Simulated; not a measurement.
Entries from a set of simulations; values are calculated unless marked as measured.

```json
{"subject": "Monolayer Bi2Te3, strain +4 %: surface electronic structure", "lattice_ang": [[4.5614, 0.0, 0.0], [-2.2807, 3.9503, 0.0], [0.0, 0.0, 22.5531]], "atoms": [["Te", 0.3333, 0.6667, 0.6548], ["Bi", 0.0, 0.0, 0.5839], ["Te", 0.6667, 0.3333, 0.5], ["Bi", 0.3333, 0.6667, 0.4161], ["Te", 0.0, 0.0, 0.3452]], "method": "DFT, PBEsol, plane-wave PAW, scalar-relativistic; PAW set soft_1", "program": "unnamed code", "settings_of_one_run": "cutoff 420 eV, 6×6×1 k-mesh, Fermi-Dirac occupations, smearing width 0.02 eV, photon energies (21.2, 40.8, 60, 1486.7, 5950) eV, gaussian fwhm 0.1 eV, lorentzian fwhm at zero 0.1 eV, lorentzian slope 0.03 eV per eV, sample temperature 300 K, light unpolarised, analyser angle 54.7 deg from the beam (unpolarised) or the polarisation (linear), emission gaussian fwhm 0.3 eV, emission angle 30 deg from the normal, DOS method Gaussian, spectral half width 0.1 eV, supercell matrix ([1, 0, 0], [0, 1, 0], [0, 0, 1]), primitive lattice ([4.56144, 0.0, 0.0], [-2.28072, 3.950323, 0.0], [0.0, 0.0, 22.55309]) Å, paw, PAW set soft 1", "cost": "2 runs, 77 s in all on 4 threads of Intel Xeon at 2.50GHz (Skylake/Cascade Lake), shared host (the runs of this entry)", "notes": "At 1486.7 eV the valence spectrum has its highest listed peaks within 13 eV at 0.4 eV (Te 5p), 1.9 eV (Te 5p), 2.6 eV (Te 5p), 9.4 eV (Te 5s) and 9.9 eV (Te 5s), and the deeper Bi 5d line at 22.4 eV is higher still (without the spin–orbit splitting that a measurement shows). Spin–orbit coupling is left out, which matters for the heavy atoms here. The affinity uses the Kohn–Sham gap, which is too small, so the true affinity is lower and the true ionisation potential usually higher.", "results": {"ionisation_potential": "5.66 eV", "electron_affinity_kohn_sham": "5.21 eV"}}
```

[Logs are printed without paths, hosts, clocks, repeated set-up lines and the standing remarks that a program may print on its own settings, such as how far it seeks lower states.]

[Hosts, paths, dates, database ids (printed as entryN), source tags and the programs' standing remarks are cut or masked in the printed files.]

[Maps of the electrostatic potential energy from the program leave out the sawtooth potential of an applied field or a dipole correction, so their vacuum need not be flat; work functions include it.]
